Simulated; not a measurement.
# Se_B in GaBO3 (R-3c), charge +1, part 2 of 2

Aim: the structure, spin and electronic states of Se_B in GaBO3 (R-3c) with charge +1. The model is a cell of 80 host atoms with 1 B taken out and 1 Se put in.

Plane-wave PAW DFT, PBEsol; relaxation and single points of a defect supercell at fixed charge in a uniform background.

So far: Set-up; Geometry, PBEsol.

### Step 3. Single point on the relaxed structure

Level of this step: plane-wave PAW DFT, PBEsol; single point of a charged defect supercell on the structure relaxed with PBEsol.

Defect states can disperse in a cell of this size, so the energy is taken again at a 2×2×2 shifted mesh, on the relaxed structure. This run also reports how far each state near the gap is spread.

The sampling is now a 2×2×2 shifted mesh.

Input file qp1.point/input.yaml:

```yaml
crystal:
  checkpoint: "../qp1.relax.run"
  host: checkpoint
total_charge: 1
basis:
  ecutwfc: 420
  xc_grid: 2
hamiltonian:
  xc: pbesol
kpoints:
  mp_grid: { grid: [2, 2, 2], shift: [0.5, 0.5, 0.5] }
scf:
  occupations: { method: fermi_dirac, width: 0.01 }
  max_iter: 100
output:
  forces: true
  eigenvalues: true
  charged_corrections:
    epsilon: [3.9, 3.9, 3.48]
    static_epsilon: [10.39, 10.39, 11.08]
    defect_position: [0.625, 0.625, 0.125]
  eigenstates: { localisation: true }
  populations: true
  band_densities: [{ bands: [v1, v1] }, { bands: [c1, c1] }]
  write_density: true
  write_potential: true
  volumetric_format: npy
  elf: true
checkpoint:
  read: "../qp1.relax.run"
  write: "../qp1.point.run"
  compress: false
  write_wavefunctions: false
  write_every: 100000
```

The run is started by

```sh
dft run input.yaml --threads 4 --pin off --max-ram 7536MiB --backend cpu --events-out ev --progress --plain --runs-dir out
```

Numbers of over 12 decimals in the logs are rounded to 6 here.

The log of the run:

```text
[...]
crystal.checkpoint: the structure is that of <dir>, a `relax` run, at its step 9: its result, under pbesol at a charge of 1 e; 80 atoms read, 0 with a starting moment; crystal.structure_sha256 for this input is
[...]
Crystal: 80 atoms, lattice volume = 688.139 Å³
Basis set: ecut = 420 eV, 13447 PW (Γ), exchange–correlation on 150×150×150 points (8 copies of the dense FFT grid, shifted against one another)
Bands: 358, of which v1, the nominal top of the filled ones, is band 278 counted from 1 (277 counted from 0)
Symmetry: 1 space group operations
[...]
k-points: 4 of 8 (time reversal used)
[...]
Stability of the state it starts from, as read at its close in the unpolarized treatment: not read negative (Ritz values of 1 − χ₀K, real part plus size of imaginary part, from 1.1 to 1.3, by its mixing steps under no symmetry)
[...]
iter 1 solved again at ethr=1.26e-6 eV; its pass at ethr=3.10e-3 eV (dr2=7.02e-3 eV) is discarded
[...]
SCF iter   7: F=-94582.362676 eV  HF=-94582.362676 eV  |F-HF|=2.11e-8  |Δ(HF+E_count)|=   4.64e-8  Δρ=1.07e-6  dr2=1.58e-8  ethr=1.80e-11  ⟨swp⟩=11.5  Hψ=10350  notcnv=0
SCF 1 converged in 7 iterations: F = -94582.362676 eV  dr2 = 1.58e-8
[...]
SCF converged after 7 iterations
Free energy (F): -94582.362676 eV
[...]
Internal energy: -94582.362676 eV  (E = F + TS)
E sigma→0 (E₀):  -94582.362676 eV
Fermi energy:    10.475780 eV
[...]
--- Forces (eV/Å), atoms counted from 1 ---
  atom   1  Ga     0.00102275    -0.00030811    -0.00373726
  atom   2  Ga    -0.00262498    -0.00378897    -0.00508850
  [... 22 atoms left out ...]
  atom  25  O      0.03053788     0.00630312    -0.02021527
  [... 2 atoms left out ...]
  atom  28  O      0.01857240    -0.03772763    -0.00218633
  [... 17 atoms left out ...]
  atom  46  O     -0.02131456     0.02418690    -0.01972151
  [... 2 atoms left out ...]
  atom  49  O      0.02247020     0.03483411    -0.00285561
  [... 13 atoms left out ...]
  atom  63  Se     0.00037874     0.00077397    -0.05705149
  [... 4 atoms left out ...]
  atom  68  O      0.04425956    -0.02108487     0.03661114
  atom  69  O     -0.00259066     0.04829198     0.03527591
  atom  70  O     -0.04187211    -0.02713411     0.03520441
  [... 6 atoms left out ...]
  atom  77  O     -0.00983519    -0.02988341    -0.01986003
  [... 2 atoms left out ...]
  atom  80  O     -0.04157403     0.00286910    -0.00292213
  max |Σ_I F_I| component: 4.35e-5 eV/Å
[...]
F Makov-Payne    = n/a  (the rows are of the electrons' constant alone; dft place-levels tells what screens the charge)
[...]
--- Band table (eV) ---
[...]
[... further k-points left out ...]
--- Löwdin populations: 80 sites ---
  site symbol       q [e]
     0     Ga     11.9585
     1     Ga     11.9601
  [... 22 atoms left out ...]
    24      O      6.5903
  [... 2 atoms left out ...]
    27      O      6.4813
  [... 17 atoms left out ...]
    45      O      6.5903
  [... 2 atoms left out ...]
    48      O      6.4813
  [... 13 atoms left out ...]
    62     Se     14.3357
  [... 4 atoms left out ...]
    67      O      6.4950
    68      O      6.4950
    69      O      6.4950
  [... 6 atoms left out ...]
    76      O      6.5903
  [... 2 atoms left out ...]
    79      O      6.4813
  spilling = 0.004498 (of n_electrons = 556.000000)
--- Band densities, each state counted as filled ---
  window                                       electrons  max residual (eV)  cut levels
  bands: [v1, v1]                               2.000000             1.2e-9           0
  bands: [c1, c1]                               2.000000             4.2e-4           0
```

Wall time 1.8 min (4 threads of Arm Neoverse V1, shared host); peak memory 4.6 GiB; 7 min of CPU time.

Under PBEsol at a 2×2×2 shifted mesh the largest force component on this structure is 0.06 eV/Å.

States next to the filling edge at the first k-point, on the run's own zero (eigenstates.tsv). The participation number counts the atoms that a state is spread over, of 80; bands count from 0.

```
spin  band  energy (eV)  occupation  participation  largest share on  share
both   272        7.801        2.00           32.6               O75   0.05
both   273        7.851        2.00           36.4               O19   0.05
both   274        7.853        2.00           37.5               O18   0.04
both   275        7.888        2.00           46.6               O39   0.04
both   276        7.894        2.00           42.0               O10   0.04
both   277        8.648        2.00           10.5              Se63   0.20
both   278       12.196        0.00           58.5              Ga22   0.04
both   279       12.730        0.00           63.2              Ga61   0.03
both   280       13.097        0.00           17.8              Se63   0.19
both   281       13.212        0.00           13.2              Se63   0.23
both   282       13.708        0.00           27.1              Ga61   0.13
```

Under PBEsol at the first k-point of a 2×2×2 shifted mesh, the highest filled state is spread over 11 of 80 atoms, and the lowest empty one, 3.55 eV above it, is spread over 58 of 80 atoms.

Löwdin populations of the atoms near the centre, and their excess over far atoms of the same element, which can also hold differences between inequivalent host sites (the log counts sites from 0):

```csv
atom,distance from the centre (Å),electrons,excess
Se63,0.64,14.336,-
O77,1.57,6.590,0.110
O25,1.58,6.590,0.110
O46,1.58,6.590,0.110
O80,2.87,6.481,0.001
O49,2.87,6.481,0.001
O28,2.87,6.481,0.001
O69,2.89,6.495,0.015
```

Smooth density of the highest filled band in the ac plane at fractional y = 0.625, through the centre, with atoms of B and O and Se within 0.45 Å of it.

Values in Å⁻³, 13 rows by 16 columns, each cell a mean:
```
0.00 0.00 0.00 0.00 0.00 0.00 0.00 0.00 0.00 0.00 0.00 0.01 0.19 0.09 0.00 0.00
0.00 0.00 0.00 0.00 0.00 0.00 0.00 0.00 0.00 0.00 0.00 0.00 0.03 0.06 0.01 0.00
0.00 0.00 0.00 0.00 0.00 0.00 0.00 0.00 0.00 0.00 0.00 0.00 0.00 0.01 0.01 0.00
0.00 0.00 0.00 0.00 0.00 0.00 0.00 0.00 0.00 0.00 0.00 0.00 0.00 0.00 0.00 0.00
0.00 0.00 0.00 0.00 0.00 0.00 0.00 0.00 0.00 0.00 0.00 0.00 0.00 0.00 0.00 0.00
0.00 0.00 0.00 0.00 0.00 0.00 0.00 0.00 0.00 0.00 0.00 0.00 0.00 0.00 0.00 0.00
0.00 0.00 0.00 0.00 0.01 0.00 0.00 0.00 0.01 0.00 0.00 0.00 0.00 0.00 0.00 0.00
0.00 0.00 0.00 0.00 0.00 0.00 0.00 0.00 0.00 0.00 0.00 0.00 0.00 0.00 0.00 0.00
0.00 0.00 0.00 0.00 0.00 0.00 0.00 0.00 0.00 0.01 0.00 0.00 0.00 0.00 0.00 0.00
0.00 0.00 0.00 0.00 0.00 0.00 0.00 0.00 0.00 0.07 0.10 0.02 0.01 0.00 0.00 0.00
0.00 0.00 0.00 0.00 0.00 0.00 0.00 0.00 0.00 0.02 0.06 0.18 0.02 0.01 0.00 0.00
0.00 0.00 0.00 0.00 0.00 0.00 0.00 0.00 0.00 0.00 0.00 0.08 0.06 0.00 0.00 0.00
0.00 0.00 0.00 0.00 0.00 0.00 0.00 0.00 0.00 0.00 0.00 0.03 0.09 0.01 0.00 0.00
```
Columns run along a (10.8 Å), rows up along c (10.8 Å). Atoms in or near the plane, at fractional coordinates: B at (0.13, 0.13), O at (0.28, 0.47), B at (0.13, 0.62), O at (0.28, 0.97), Se at (0.65, 0.15), O at (0.78, 0.48), B at (0.62, 0.63), O at (0.80, 0.96).

Smooth density of the lowest empty band in the ac plane at fractional y = 0.625, through the centre, with atoms of B and O and Se within 0.45 Å of it.

Ten even steps from '0' (-0.46 × 1e-2 Å⁻³) to '9' (9.01 × 1e-2 Å⁻³), each cell a mean:
```
000000012100000000000029920111
000000001210000000000012531011
000000000000000000000111110001
000000000000000000000111110000
000000000000000000000011111000
000000000000000000000000111100
000000000000000000000000000000
000000000000000000000000000000
000000000000000000000000000000
000100000000000000000000000000
000000000000000000000000000000
000000012101110000000000000000
000000013410110000000002200000
000000001310111000000001210000
000000000000011100000000000000
000000011000001211000011000000
000000001110001233110001110000
000000000011000135521000010000
000000000000000124542100000000
000000000000000012201310000000
000000000000000001100342000000
000000000000000000111343210000
000000000000000000000011111000
000000000000000000000023111110
```
Columns run along a (10.8 Å), rows up along c (10.8 Å). Atoms in or near the plane, at fractional coordinates: B at (0.13, 0.13), O at (0.28, 0.47), B at (0.13, 0.62), O at (0.28, 0.97), Se at (0.65, 0.15), O at (0.78, 0.48), B at (0.62, 0.63), O at (0.80, 0.96).

ELF in the ac plane at fractional y = 0.625, through the centre, with atoms of B and O and Se within 0.45 Å of it. It is the smooth field of the valence electrons, not physical close to the nuclei.

Ten even steps from '_' (0.02) to '@' (0.85), each cell a mean:
```
**##++..__--####==##@@==....--**##++..__::##%%++##%%==....--
++%%%%++..__--##%%%%@@##::..::++%%%%++..__--%%%%**@@%%--..::
--**%%##==..__::++%%%%##::__..--**%%##==..__--##@@@@%%++....
__::==++==..__....::----..____..::++**==..__....--++++--____
____......____..::....______________....____..........______
__....________--++==--..________....________--==--::..______
..::--::..____--##%%##==..____..::----..____--**##**--..____
::--::::::..__..==##%%##==..__::--::::::..__..++%%%%##==..__
..--::____::::____--****++::__..--::____::::__..==****++::__
__..::..__==**==..__..::::..____..::....++##==..__..::::..__
______::==%%@@%%**--..______________::++@@@@@@##--..________
--::____::##@@####%%++......::==--..__::##@@####%%++......::
**##++..__--####==##@@==....--**##++..__--####==##%%==....--
++%%%%++..__--##%%%%@@%%::..::**%%%%++..__--##%%%%@@##::..::
--**%%##==..__::++%%%%##--__..--**%%##==..__::++%%%%**::__..
..::++++--..__....::==--..____..::--==--..__....::--::..____
____......____........________....::::..____........________
__....______..--==--::..______..--**##**--..::====::..______
..::--::..____--####**==..____..--**##@@@@++::++##**==..____
::--::::::..__..++%%%%##==..____::++++==%%@@++::**%%##==..__
..--::____::::__..--**##++::____..--++====##@@==::++**++::__
__..::....++##==..__..::::..______..--++****##++....::::..__
______::==@@@@%%**--..________________::**####++::__________
--::____::##@@####%%++......::--::____..++%%%%##**--..__..::
```
Columns run along a (10.8 Å), rows up along c (10.8 Å). Atoms in or near the plane, at fractional coordinates: B at (0.13, 0.13), O at (0.28, 0.47), B at (0.13, 0.62), O at (0.28, 0.97), Se at (0.65, 0.15), O at (0.78, 0.48), B at (0.62, 0.63), O at (0.80, 0.96).

From the caveats of place-levels on the PBEsol run of this state at a 2×2×2 shifted mesh, each cut to its opening words:

- charge +1: it parts from the run at its places by a charge that spreads by about 2.6 Å along one vector (1.3 Å or more is wide), by its potential at epsilon [3.9, 3.9, [...]
- charge +1: its alignment with the host at atomic sites is doubtful: the mean over the far sites moves by -0.0519 eV from their farther parts to their nearer, more than [...]
- charge +1: its displacements don't fall off away from the defect: farther atoms stand 0.027 Å off the host's places

### Step 4. Results

| Property | Result |
| --- | --- |
| charge | +1 |
| total moment | none, the run has no spin polarisation |
| energy gained in the first finished relaxation of this state as set up | 18.46 eV, from the randomly displaced start |
| largest displacement from the ideal sites | 0.64 Å |
| neighbours of Se63 | O 1.74, O 1.74, O 1.74, O 2.39, O 2.39, O 2.39 Å |
| move of Se63 off its site | 0.64 Å |
| highest filled state at the first k-point | spread over 11 of 80 atoms |
| lowest empty state at the first k-point | 3.55 eV above it, spread over 58 of 80 atoms |

What this shows: At charge +1 the cell relaxes by 18.46 eV from its start (a figure that depends in part on that start) in its first finished relaxation; after the last one (PBEsol) atoms stand up to 0.64 Å from the ideal sites; at the first k-point the highest filled state is spread over 11 of 80 atoms and the lowest empty one lies 3.55 eV above it. place-levels (PBEsol) holds charge +1 at 0 μB, and puts (+1/0) at 3.90 eV above the valence top, with a gap of 4.17 eV. The energy fell by 18.458 eV from the randomly displaced start; against the sites as typed, Se63 ends farthest off, by 0.64 Å, once the mean shift is taken out. Se63 ends 0.64 Å from where it was put, so the defect's name tells the start alone. Against a neutral run at the same places, place-levels reads the difference in charge as wide (2.60 Å where it is widest against the cell, wide from 1.32 Å); the carrier so read can be that of either run. Keep in mind: PBEsol makes the gap too small and tends to spread out bound carriers.

[Logs are printed without paths, hosts, clocks, repeated set-up lines and the standing remarks that a program may print on its own settings, such as how far it seeks lower states.]

[Hosts, paths, dates, database ids (printed as entryN), source tags and the programs' standing remarks are cut or masked in the printed files.]

[A defect's name tells the site on which it was built; relaxed atoms can leave that site.]

[For some hosts the program warned that the k-mesh of the response run may be too coarse for force constants and the static dielectric constant; such warnings are not shown here.]
